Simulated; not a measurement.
# The substitutional impurity Cu_Si in SiO2 (P3_121) at charge 0, part 2 of 2

Wanted: the geometry of Cu_Si at charge 0 in SiO2 (P3_121), and the states that it brings. We take a cell of 72 host atoms with 1 Si taken out and 1 Cu put in.

Plane-wave PAW DFT, r2SCAN; relaxation and single points of a defect supercell.

So far: Set-up; Relaxing the atoms, r2SCAN.

## 3. Levels and charges at this geometry

Level of this step: plane-wave PAW DFT, r2SCAN; single point of a neutral defect supercell on the structure relaxed with r2SCAN; PAW set soft_1.

Defect states can disperse in a cell of this size, so the energy is taken again at a 2×2×2 shifted mesh, on the relaxed structure. This run also reports how far each state near the gap is spread, and the spin density at the nuclei.

The sampling is now a 2×2×2 shifted mesh.

The input, q0_M1.point/input.yaml:

```yaml
crystal:
  checkpoint: "../q0_M1.relax.run"
  host: checkpoint
basis:
  ecutwfc: 500
  xc_grid: 2
hamiltonian:
  xc: r2scan
  pseudopotentials: { kind: paw, paw: { folder: soft_1 } }
kpoints:
  mp_grid: { grid: [2, 2, 2], shift: [0.5, 0.5, 0.5] }
magnetization:
  spin_polarized: true
  initial_magnetization: 1
  spin_locking: { lock_magnetization: hard }
scf:
  occupations: { method: fermi_dirac, width: 0.01 }
  max_iter: 60
output:
  forces: true
  eigenvalues: true
  charged_corrections:
    epsilon: [2.49, 2.49, 2.52]
    static_epsilon: [4.64, 4.64, 4.86]
    defect_position: [0.265514, 0.265514, 0.5]
  eigenstates: { localisation: true }
  populations: true
  efg: {}
checkpoint:
  read: "../q0_M1.relax.run"
  write: "../q0_M1.point.run"
  compress: false
  write_wavefunctions: false
  write_every: 100000
```

Run with:

```
$ dft run input.yaml --threads 4 --pin off --max-ram 15073MiB --backend cpu --events-out ev --progress --plain --runs-dir out
```

Numbers of over 12 decimals in the logs are rounded to 6 here.

Log:

```text
[...]
crystal.checkpoint: the structure is that of <dir>, a `relax` run, at its step 10: its result, under r2scan at a charge of 0 e; 72 atoms read, 1 with a starting moment; crystal.structure_sha256 for this input is
[...]
Crystal: 72 atoms, lattice volume = 908.797 Å³
Basis set: ecut = 500 eV, 23025 PW (Γ), exchange–correlation on 144×144×160 points (8 copies of the dense FFT grid, shifted against one another)
Bands: 272, of which v1, the nominal top of the filled ones, is band 200 counted from 1 (199 counted from 0)
Symmetry: 1 space group operations
[...]
k-points: 4 of 8 (time reversal used)
[...]
Stability of the state it starts from, as read at its close in the collinear treatment: not read, because the mixer in use, unlike msr1, does not test its closes by its own steps (another_mixer); its run was given moments
Starting moments: Σ|m| = 1 μB on 1 of 72 sites; this step starts from the density that it was given
[...]
SCF iter   9: F=-48703.581636 eV  HF=-48703.581636 eV  |F-HF|=6.55e-8  |Δ(HF+E_count)|=   1.39e-7  Δρ=1.04e-6 (↑1.04e-6 ↓7.63e-7)  dr2=9.66e-9  dr2_τ=9.28e-11  dr2_m=1.78e-9  M=1.000 μB ∫|m|=1.517 μB  ethr=3.96e-12  ⟨swp⟩=4.1  Hψ=5874  notcnv=0
SCF 1 converged in 9 iterations: F = -48703.581636 eV  dr2 = 9.66e-9
[...]
this state was not tested for a lower state beside it, because the mixer in use, unlike msr1, does not test its closes by its own steps (another_mixer; see scf.mixing.algorithm and scf.lower_state_search)
SCF converged after 9 iterations
Magnetization: 1.0000 μB (200.0000 up, 199.0000 down)
Absolute magnetization: 1.5965 μB (∫|ρ↑−ρ↓|, with the PAW one-centre terms)
[...]
Per-site moments (μB) at R_I (Å): [(-2.095754451103592e-5, 0.665959), (0.000724337, 0.667330), (-4.216576955786245e-6, 0.664767), [... 69 left out ...]
Free energy (F): -48703.581636 eV
[...]
Internal energy: -48703.581636 eV  (E = F + TS)
E sigma→0 (E₀):  -48703.581636 eV
Fermi energy:    2.754012 (↑ 2.717565, ↓ 2.883526) eV
[...]
--- Forces (eV/Å), atoms counted from 1 ---
  atom   1  Si     0.00165545    -0.00159957    -0.00691763
  atom   2  Si    -0.00453762     0.00274199     0.00812523
  [... 1 atom left out ...]
  atom   4  O     -0.00981731    -0.01126530    -0.00707400
  [... 4 atoms left out ...]
  atom   9  O      0.00603403    -0.00778128     0.00881564
  atom  10  Cu    -0.01274328     0.00865484     0.01633293
  [... 1 atom left out ...]
  atom  12  Si    -0.00091306    -0.00490326    -0.00730933
  [... 1 atom left out ...]
  atom  14  O     -0.01787402     0.00413233     0.00339030
  [... 1 atom left out ...]
  atom  16  O     -0.00347891     0.00428029    -0.00662721
  [... 13 atoms left out ...]
  atom  30  Si     0.00707669    -0.01952721    -0.01001468
  [... 7 atoms left out ...]
  atom  38  Si     0.01351166    -0.00476487    -0.00308877
  [... 6 atoms left out ...]
  atom  45  O     -0.00433470     0.00172440    -0.00085557
  [... 27 atoms left out ...]
  max |Σ_I F_I| component: 1.40e-3 eV/Å
--- PAW observables at the nuclei: V_zz in 10²¹ V/m², potentials from the cell's mean, atoms counted from 1 ---
  [... 2 lines on atoms farther from the defect left out ...]
  atom   2  Si V_zz =    -1.088826   η = 0.5341   by run symmetry: allowed
            electrostatic potential = -1354.209164 V   contact ρ = 12845.701243 e/Å³   contact ρ_s (e/Å³): all electrons -0.023937, valence -0.022648
  [... 2 lines on atoms farther from the defect left out ...]
  atom   4  O  V_zz =   +11.568798   η = 0.2995   by run symmetry: allowed
[...]
atom   9  O  V_zz =   +10.792600   η = 0.6926   by run symmetry: allowed
[...]
atom  10  Cu V_zz =    -8.391791   η = 0.9012   by run symmetry: allowed
[...]
atom  12  Si V_zz =    -0.985752   η = 0.6088   by run symmetry: allowed
[...]
atom  14  O  V_zz =   +11.005061   η = 0.6425   by run symmetry: allowed
[...]
atom  16  O  V_zz =   +12.111543   η = 0.3923   by run symmetry: allowed
[...]
atom  30  Si V_zz =    +1.543012   η = 0.4296   by run symmetry: allowed
[...]
atom  38  Si V_zz =    +1.575076   η = 0.3541   by run symmetry: allowed
[...]
atom  45  O  V_zz =    +9.258352   η = 0.1303   by run symmetry: allowed
[...]
--- Band table (eV; the first three rows and the last of 8) ---
[...]
[... further k-points left out ...]
--- Löwdin populations: 72 sites ---
  site symbol       q [e]    m [muB]
     0     Si      2.1985    -0.0003
     1     Si      2.2240    -0.0059
  [... 1 atom left out ...]
     3      O      6.7272     0.2556
  [... 4 atoms left out ...]
     8      O      6.7739     0.0641
     9     Cu     17.3884     0.4027
  [... 1 atom left out ...]
    11     Si      2.2225    -0.0076
  [... 1 atom left out ...]
    13      O      6.7694    -0.0487
  [... 1 atom left out ...]
    15      O      6.7209     0.2863
  [... 13 atoms left out ...]
    29     Si      2.2193     0.0035
  [... 7 atoms left out ...]
    37     Si      2.2199    -0.0000
  [... 6 atoms left out ...]
    44      O      6.7849     0.0021
  [... 27 atoms left out ...]
  spilling = 0.013100 (of n_electrons = 399.000000)
```

Elapsed: 4.2 min, on 4 threads of Arm Neoverse V2, shared host; peak memory 6.4 GiB; 16 min of CPU time.

Under r2SCAN at a 2×2×2 shifted mesh the largest force component on this structure is 0.02 eV/Å.

From eigenstates.tsv, first k-point; energies on the run's zero. The participation number counts the atoms that a state is spread over, of 72; bands count from 0.

| spin | band | energy (eV) | occupation | participation | largest share on | share |
| --- | --- | --- | --- | --- | --- | --- |
| down | 193 | 1.956 | 1.00 | 37.9 | O68 | 0.05 |
| down | 194 | 2.003 | 1.00 | 38.9 | O14 | 0.07 |
| down | 195 | 2.010 | 1.00 | 35.2 | O16 | 0.07 |
| down | 196 | 2.026 | 1.00 | 41.7 | O9 | 0.05 |
| down | 197 | 2.292 | 1.00 | 9.1 | O4 | 0.18 |
| down | 198 | 2.440 | 1.00 | 6.2 | Cu10 | 0.24 |
| down | 199 | 3.321 | 0.00 | 3.9 | Cu10 | 0.40 |
| down | 200 | 3.486 | 0.00 | 4.4 | Cu10 | 0.40 |
| down | 201 | 9.505 | 0.00 | 67.3 | O70 | 0.02 |
| down | 202 | 10.219 | 0.00 | 56.7 | O70 | 0.03 |
| down | 203 | 10.255 | 0.00 | 58.4 | O25 | 0.03 |
| up | 194 | 1.968 | 1.00 | 37.7 | O62 | 0.05 |
| up | 195 | 1.982 | 1.00 | 39.1 | O4 | 0.05 |
| up | 196 | 1.997 | 1.00 | 35.4 | O54 | 0.06 |
| up | 197 | 2.054 | 1.00 | 12.9 | Cu10 | 0.16 |
| up | 198 | 2.175 | 1.00 | 12.7 | O14 | 0.15 |
| up | 199 | 2.370 | 1.00 | 6.5 | O9 | 0.27 |
| up | 200 | 3.060 | 0.00 | 5.3 | Cu10 | 0.33 |
| up | 201 | 9.495 | 0.00 | 67.3 | O70 | 0.02 |
| up | 202 | 10.201 | 0.00 | 54.8 | O70 | 0.03 |
| up | 203 | 10.251 | 0.00 | 57.5 | O40 | 0.03 |
| up | 204 | 10.397 | 0.00 | 66.2 | O18 | 0.02 |

Under r2SCAN at the first k-point of a 2×2×2 shifted mesh, the highest filled state is spin down, spread over 6 of 72 atoms, and the lowest empty one, 0.62 eV above it, is spin up, spread over 5 of 72 atoms.

Valence electrons by atom (Löwdin), nearest atoms first, with the excess over far atoms of the same element, which can also hold differences between inequivalent host sites (the log counts sites from 0):

| atom | distance from the centre (Å) | electrons | excess |
| --- | --- | --- | --- |
| Cu10 | 0.19 | 17.388 | - |
| O16 | 1.70 | 6.721 | -0.070 |
| O4 | 1.71 | 6.727 | -0.064 |
| O9 | 1.85 | 6.774 | -0.017 |
| O14 | 1.86 | 6.769 | -0.022 |
| Si12 | 3.02 | 2.223 | 0.023 |
| Si2 | 3.02 | 2.224 | 0.025 |
| Si38 | 3.20 | 2.220 | 0.021 |

The largest moments in the atoms' spheres: Cu10 0.45, O16 0.20, O4 0.18, O9 0.04, O14 -0.03, O34 -0.02 μB.

Contact couplings A = (2/3) μ0 ge μB gN μN ρs / (2S h), for each element's most abundant magnetic isotope:

| atom | isotope | distance from the centre (Å) | contact spin density (e/Å³) | A (MHz) |
| --- | --- | --- | --- | --- |
| Cu10 | 63Cu | 0.19 | -1.14 | -201.2 |
| O4 | 17O | 1.71 | 0.516 | -46.3 |
| O9 | 17O | 1.85 | 0.289 | -25.9 |
| O16 | 17O | 1.70 | 0.210 | -18.9 |
| Si12 | 29Si | 3.02 | -0.140 | 18.4 |
| Si38 | 29Si | 3.20 | 0.0530 | -7.0 |
| Si30 | 29Si | 3.21 | 0.0483 | -6.4 |
| Si2 | 29Si | 3.02 | -0.0239 | 3.2 |
| O34 | 17O | 4.37 | -0.0227 | 2.0 |
| O13 | 17O | 4.39 | 0.0197 | -1.8 |

From the caveats of place-levels on the r2SCAN run of this state at a 2×2×2 shifted mesh, each cut to its opening words:

- charge 0 (1 μB): its displacements don't fall off away from the defect: farther atoms stand 0.055 Å off the host's places
- charge 0 (1 μB): flagged: stability check not made

## 4. Outcome

| Property | Result |
| --- | --- |
| charge | 0 |
| total moment | 1.00 μB, locked in the input |
| energy over the lowest state of this charge, uncorrected | 0.24 eV |
| energy gained in the first finished relaxation of this state as set up | 4.51 eV, from the randomly displaced start |
| largest displacement from the ideal sites | 0.46 Å |
| neighbours of Cu10 | O 1.77, O 1.77, O 1.80, O 1.81, Si 3.11, Si 3.12, Si 3.15, Si 3.15 Å |
| move of Cu10 off its site | 0.20 Å |
| highest filled state at the first k-point | spin down, spread over 6 of 72 atoms |
| lowest empty state at the first k-point | 0.62 eV above it, spin up, spread over 5 of 72 atoms |
| largest moment in an atom's sphere | 0.45 μB on Cu10 |
| largest contact hyperfine coupling | -201 MHz (63Cu, Cu10) |

At charge 0 the cell relaxes by 4.51 eV from its start (a figure that depends in part on that start) in its first finished relaxation; after the last one (r2SCAN) atoms stand up to 0.46 Å from the ideal sites; at the first k-point the highest filled state is spread over 6 of 72 atoms and the lowest empty one lies 0.62 eV above it. place-levels (r2SCAN) holds charge 0 at 3 μB (lowest) and 1 μB (0.24 eV over the lowest), and puts (+1/0) at 0.00 eV (with band filling) and (0/−1) at 1.62 eV above the valence top, with a gap of 6.60 eV. Another run of this charge, with another spin or start, lies 0.24 eV lower under r2SCAN at a 2×2×2 shifted mesh, so this is not the ground state. The energy fell by 4.510 eV from the randomly displaced start; against the sites as typed, O9 ends farthest off, by 0.46 Å, once the mean shift is taken out. Limits: r2SCAN makes the gap too small and tends to spread out bound carriers.

[Logs are printed without paths, hosts, clocks, repeated set-up lines and the standing remarks that a program may print on its own settings, such as how far it seeks lower states.]

[Hosts, paths, dates, database ids (printed as entryN), source tags and the programs' standing remarks are cut or masked in the printed files.]

[A defect's name tells the site on which it was built; relaxed atoms can leave that site.]

[For some hosts the program warned that the k-mesh of the response run may be too coarse for force constants and the static dielectric constant; such warnings are not shown here.]
